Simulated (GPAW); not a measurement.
# How ZrSe2 absorbs and reflects light

Wanted: where ZrSe2 starts to absorb, how strongly, and its refractive index. The cell comes from an older database entry, whose edges can differ from later determinations, mostly by under a per cent.

Calculated with GPAW 26.7.0; DFT, PBE, plane-wave PAW (GPAW data sets), scalar-relativistic, RPA, optical limit.

The database entry behind the starting cell differs from later determinations by our own check (c about 0.8 % long), so it need not match the best structure at ambient conditions.

## Step 1: Starting point

Symmetry: P-3m1, No. 164, trigonal system. Conventional cell: a = 3.798 Å, b = 3.798 Å, c = 6.192 Å, α = 90.00°, β = 90.00°, γ = 120.00°. Nearest to Zr lie 6 Se at 2.68 Å. Nearest to Se lie 3 Zr at 2.68 Å. Farther neighbours and most contacts between anions are not listed.

Structure file:

```
Zr Se
1.0
     3.79800    0.00000    0.00000
    -1.89900    3.28916    0.00000
     0.00000    0.00000    6.19200
Zr Se
1 2
Direct
  0.00000 0.00000 0.00000
  0.66667 0.33333 0.75000
  0.33333 0.66667 0.25000
```

## Step 2: Ground state

First the ground state: is it a metal or has it a gap?

This step: DFT, PBE, plane-wave PAW (GPAW data sets), scalar-relativistic, ground state (GPAW 26.7.0).

gs.py reads:

```python
from ase import Atoms
from ase.dft.bandgap import bandgap
from gpaw import GPAW, PW, FermiDirac

atoms = Atoms(['Zr', 'Se', 'Se'],
              cell=[[3.798000000000, 0.000000000000, 0.000000000000],
                    [-1.899000000000, 3.289164483600, 0.000000000000],
                    [0.000000000000, 0.000000000000, 6.192000000000]],
              scaled_positions=[[0.000000000000, 0.000000000000, 0.000000000000],
                                [0.666666666700, 0.333333333300, 0.750000000000],
                                [0.333333333300, 0.666666666700, 0.250000000000]],
              pbc=[True, True, True])
atoms.calc = GPAW(mode=PW(500), xc='PBE', kpts={'size': (9, 9, 4), 'gamma': True},
                  occupations=FermiDirac(0.05), maxiter=150, txt='gs.txt')
print('energy (eV)', atoms.get_potential_energy())
print('Fermi level (eV)', atoms.calc.get_fermi_level())
print('valence electrons', atoms.calc.get_number_of_electrons())
print('gap (eV)', bandgap(atoms.calc, output=None)[0])
print('direct gap (eV)', bandgap(atoms.calc, direct=True, output=None)[0])
atoms.calc.write('gs.gpw')
```

Launch:

```console
$ OMP_NUM_THREADS=1 python gs.py
```

Numbers of over 12 decimals in the logs are rounded to 6 here.

The log of the run:

```text
__  _  _
 | _ |_)|_||  |
 |__||  | ||/\| - 26.7.0

Versions:
  Python: 3.12.14
  ASE:    3.29.0
  Numpy:  2.5.5
  Scipy:  1.18.1
  Libxc:  7.0.0

Input parameters:
  mode=PW(ecut=500.0),
  kpts=MonkhorstPack(size=(9, 9, 4), gamma=True),
  maxiter=150,
  occupations=Occupations(name='fermi-dirac', width=0.05, fixmagmom=False),
  xc=XC(name='PBE')

Diagonalizing LCAO Hamiltonian
Converting LCAO to pw mode

            Se

        Se

       Zr

Atoms  # Å, Bohr magnetons
|   | symbol |         x |        y |        z |    initial magnetic moments |
| 0 |     Zr |  0.000000 | 0.000000 | 0.000000 | ( 0.0000,  0.0000,  0.0000) |
| 1 |     Se |  1.899000 | 1.096388 | 4.644000 | ( 0.0000,  0.0000,  0.0000) |
| 2 |     Se | -0.000000 | 2.192776 | 1.548000 | ( 0.0000,  0.0000,  0.0000) |

Unit cell  # Å
| periodic |         x |        y |        z |  lengths |     angles |
|      yes |  3.798000 | 0.000000 | 0.000000 | 3.798000 |  90.000000 |
|      yes | -1.899000 | 3.289164 | 0.000000 | 3.798000 |  90.000000 |
|      yes |  0.000000 | 0.000000 | 6.192000 | 6.192000 | 120.000000 |

Number of symmetries: 12
Symmetry operations  # r_c * U_cc + t_c -> r_c
|    | kind |            matrix            |
|  0 |  σ   |  1, 1, 0,  0,-1, 0,  0, 0, 1 |
|  1 |  S6  |  1, 1, 0, -1, 0, 0,  0, 0,-1 |
|  2 |  E   |  1, 0, 0,  0, 1, 0,  0, 0, 1 |
|  3 |  C2  |  1, 0, 0, -1,-1, 0,  0, 0,-1 |
|  4 |  C2  |  0, 1, 0,  1, 0, 0,  0, 0,-1 |
|  5 |  C3  |  0, 1, 0, -1,-1, 0,  0, 0, 1 |
|  6 |  S6  |  0,-1, 0,  1, 1, 0,  0, 0,-1 |
|  7 |  σ   |  0,-1, 0, -1, 0, 0,  0, 0, 1 |
|  8 |  σ   | -1, 0, 0,  1, 1, 0,  0, 0, 1 |
|  9 |  i   | -1, 0, 0,  0,-1, 0,  0, 0,-1 |
| 10 |  C3  | -1,-1, 0,  1, 0, 0,  0, 0, 1 |
| 11 |  C2  | -1,-1, 0,  0, 1, 0,  0, 0,-1 |

BZ-sampling:
  Number of BZ points: 324
  Number of IBZ points: 43

  Monkhorst-Pack size: [9, 9, 4]
  Monkhorst-Pack shift: [0.0, 0.0, 0.125]

K-points  # in reciprocal-cell coordinates
|     |                                coordinates |     weight |
|   0 | (  0.00000000,   0.00000000,   0.00000000) | 0.00308642 |
|   1 | (  0.00000000,   0.00000000,   0.25000000) | 0.00617284 |
|   2 | (  0.00000000,   0.00000000,   0.50000000) | 0.00308642 |
|   3 | (  0.11111111,   0.00000000,  -0.25000000) | 0.01851852 |
|   4 | (  0.11111111,   0.00000000,   0.00000000) | 0.01851852 |
|   5 | (  0.11111111,   0.00000000,   0.25000000) | 0.01851852 |
|   6 | (  0.11111111,   0.00000000,   0.50000000) | 0.01851852 |
|   7 | (  0.22222222,  -0.11111111,   0.00000000) | 0.01851852 |
|   8 | (  0.22222222,  -0.11111111,   0.25000000) | 0.03703704 |
|   9 | (  0.22222222,  -0.11111111,   0.50000000) | 0.01851852 |
| ... |                                            |            |
|  42 | (  0.44444444,   0.44444444,   0.50000000) | 0.01851852 |

Plane wave coefficients: 1976
Cutoff: 500.0 eV

Spin-components: 1 (collinear spins)
Bands:           19
Projectors:      16
Spin-degeneracy: 2
Datatype:        complex128

Parallelization:
  kpt:    1
  domain: 1
  band:   1

Density:
  Valence electrons: 24.0
  Components: 1
  Grid points: [20 20 32]
  Charge: 0.0  # |e|

Potential:
  Grid points: [20 20 32]

species:
  Zr:
    name:    Zirconium
    id:
    Z:       40.0
    valence: 12
    core:    28
    charge:  0.0  # [|e|]
    compensation charges:
      type: gauss
      rc: 0.40  # [Å]
      lmax: 2
    cutoffs:
      filter: 2.39  # [Å]
      core: 1.59  # [Å]
    projectors
    | kind |    occ | energy [eV] | rcut [Å] |
    |   4s |  2.000 |     -54.478 |    1.323 |
    |   5s |  2.000 |      -4.438 |    1.323 |
    |   4p |  6.000 |     -32.467 |    1.334 |
    |   5p |  0.000 |      -1.470 |    1.334 |
    |   4d |  2.000 |      -3.600 |    1.244 |
    |    d |        |      23.611 |    1.244 |

    Using partial waves for Zr as LCAO basis

  Se:
    name:    Selenium
    id:
    Z:       34.0
    valence: 6
    core:    28
    charge:  0.0  # [|e|]
    compensation charges:
      type: gauss
      rc: 0.27  # [Å]
      lmax: 2
    cutoffs:
      filter: 1.77  # [Å]
      core: 2.67  # [Å]
    projectors
    | kind |    occ | energy [eV] | rcut [Å] |
    |   4s |  2.000 |     -17.277 |    0.847 |
    |   4p |  4.000 |      -6.512 |    1.005 |
    |    s |        |       9.935 |    0.847 |
    |    p |        |      20.699 |    1.005 |
    |    d |        |       0.000 |    0.847 |

    Using partial waves for Se as LCAO basis

Reference energy: -230100.635496  # eV

eigensolver:
  PPCG
  Converge bands: occupied
  niter=2

density mixing:
  MSR1-Mixer
  Pratt-step length: 0.05
  Maximum mixing coefficient: 0.75
  Old densities: 10
  SVD Regularization: 0.005
  Good broyden scale: 1.0
  Trust region scale: 1.0
  Backstep threshold: 4.0
  History deletion threshold: 6.0
  Fourier metric: weight=20.0, sigma=0.015

occupation numbers:
  Fermi-Dirac:
    width: 0.0500  # eV

poisson solver:
  ecut: 4000.0  # eV

xc functional:
  name: PBE with 2 nearest neighbor stencil

convergence criteria:
- Maximum [total energy] change in last 3 cyles: 0.0005 eV / valence electron
- Maximum integral of absolute [dens]ity change: 0.0001 electrons / valence electron
- Maximum integral of absolute [eigenst]ate change: 4e-08 eV^2 / valence electron
maximum number of iterations: 150

SCF iterations
|iter     |      energy | eigst |  dens |
|iter:   1||  -18.845062 | +0.21 |       |
|iter:   2||  -18.749776 | -1.75 | -1.10 |
|iter:   3||  -18.448633 | -1.37 | -1.14 |
|iter:   4||  -18.448704 | -2.04 | -1.60 |
|iter:   5||  -18.445040c| -2.69 | -1.90 |
|iter:   6||  -18.443337c| -3.32 | -2.10 |
|iter:   7||  -18.443357c| -4.61 | -3.20 |
|iter:   8||  -18.443362c| -5.93 | -3.64 |
|iter:   9||  -18.443362c| -6.99 | -4.42c|
|iter:  10||  -18.443362c| -8.02c| -5.31c|

Converged in 10 steps
SCF loop duration: 16.785 s (1.678 s/step)
Energy contributions relative to reference atoms: (reference = -230100.635496)

Energy contributions:
  Kinetic:          24.465223
  Coulomb:         -26.589838
  Zero:              0.227980
  External:          0.000000
  Xc:              -16.546533
  Entropy:          -0.000387
  Spinorbit:         0.000000
  ----------------------------
  Free energy:     -18.443556
  Extrapolated:    -18.443362

dipole moment: (-6.928710, -12.000877, -22.592191)  # |e|*Ang

Fermi level: 5.817
Eigenvalues  # (at kpt = [0.000, 0.000, 0.000])
| band index |      eig [eV] | occ [0-2] |
|          0 |       -43.852 |     2.000 |
|        ... |               |           |
|          4 |        -7.581 |     2.000 |
|          5 |        -6.325 |     2.000 |
|          6 |         0.951 |     2.000 |
|          7 |         2.896 |     2.000 |
|          8 |         2.896 |     2.000 |
|          9 |         5.562 |     1.988 |
|         10 |         5.562 |     1.988 |
|         11 |         5.617 |     1.964 |
|         12 |         6.672 |     0.000 |
|         13 |         6.672 |     0.000 |
|         14 |         7.205 |     0.000 |
|         15 |         9.959 |     0.000 |
|         16 |         9.959 |     0.000 |
|         17 |        10.382 |     0.000 |
|         18 |        10.687 |     0.000 |

Gap: 0.413 eV
Transition (v -> c):
  (s=0, k=0, n=11, [0.00, 0.00, 0.00]) -> (s=0, k=35, n=12, [0.44, 0.00, 0.50])
Direct/indirect transitions are different
Direct gap: 1.054 eV
Transition at: (s=0, k=0, n=11, [0.00, 0.00, 0.00])

--- standard output ---
energy (eV) -18.443362
Fermi level (eV) 5.817184
valence electrons 24.0
gap (eV) 0.412841
direct gap (eV) 1.054172
```

The job ended after 19 s (1 thread of Arm Neoverse V2, shared host; peak memory 0.18 GiB).

This step gave:

```
energy                 : -18.44 eV
Fermi energy           : 5.817 eV
gap on the k-mesh      : 0.4128 eV
direct gap on the mesh : 1.054 eV
electrons              : 24
```

There is a gap, 0.41 eV on this mesh (points off the mesh can give less), so no carriers' term is needed.

## Step 3: Bands for the response

The response needs many more empty bands than the density does.

This step: DFT, PBE, plane-wave PAW (GPAW data sets), scalar-relativistic, bands at fixed density (GPAW 26.7.0).

nscf.py reads:

```python
from ase.dft.bandgap import bandgap
from gpaw import GPAW, FermiDirac

calc = GPAW('gs.gpw').fixed_density(kpts={'size': (9, 9, 5), 'gamma': True}, nbands=54, convergence={'bands': 48},
                                    occupations=FermiDirac(0.001), txt='nscf.txt')
print('gap (eV)', bandgap(calc, output=None)[0])
print('direct gap (eV)', bandgap(calc, direct=True, output=None)[0])
print('top band over the Fermi level (eV)', min(calc.get_eigenvalues(kpt=k)[47] for k in range(len(calc.get_ibz_k_points()))) - calc.get_fermi_level())
calc.write('full.gpw', mode='all')
```

Launch:

```console
$ OMP_NUM_THREADS=1 python nscf.py
```

The log of the run:

```text
Diagonalizing LCAO Hamiltonian
Converting LCAO to pw mode
convergence criteria:
- Maximum integral of absolute [eigenst]ate change: 4e-08 eV^2 / valence electron
maximum number of iterations: 150

SCF iterations
|iter     |      energy | eigst |  dens |
|iter:   1||             | +3.60 |       |
|iter:   2||             | +2.28 |       |
|iter:   3||             | +1.30 |       |
|iter:   4||             | +0.22 |       |
|iter:   5||             | -0.76 |       |
|iter:   6||             | -1.67 |       |
|iter:   7||             | -2.57 |       |
|iter:   8||             | -3.54 |       |
|iter:   9||             | -4.39 |       |
|iter:  10||             | -5.31 |       |
|iter:  11||             | -6.09 |       |
|iter:  12||             | -6.88 |       |
|iter:  13||             | -7.45c|       |
SCF steps: 13
  __  _  _
 | _ |_)|_||  |
 |__||  | ||/\| - 26.7.0

Versions:
  Python: 3.12.14
  ASE:    3.29.0
  Numpy:  2.5.5
  Scipy:  1.18.1
  Libxc:  7.0.0

Input parameters:
  mode=PW(ecut=500.0),
  convergence={'bands': 48},
  gpts=array([20, 20, 32]),
  kpts=MonkhorstPack(size=(9, 9, 5), gamma=True),
  maxiter=150,
  nbands=54,
  occupations=Occupations(name='fermi-dirac', width=0.001, fixmagmom=False),
  parallel={},
  xc=XC(name='PBE')

--- standard output ---
gap (eV) 0.408858
direct gap (eV) 1.054172
top band over the Fermi level (eV) 27.216108
```

It took 80 s on 1 thread; peak memory 0.26 GiB.

This step gave:

* gap on the k-mesh: 0.4089 eV

(Continued in part 2 of 2.)

[Machine, clock and banner lines and Python warnings are left out of the logs.]

[Logs are printed without paths, hosts, clocks, repeated set-up lines and the standing remarks that a program may print on its own settings, such as how far it seeks lower states.]

[Hosts, paths, dates, database ids (printed as entryN), source tags and the programs' standing remarks are cut or masked in the printed files.]
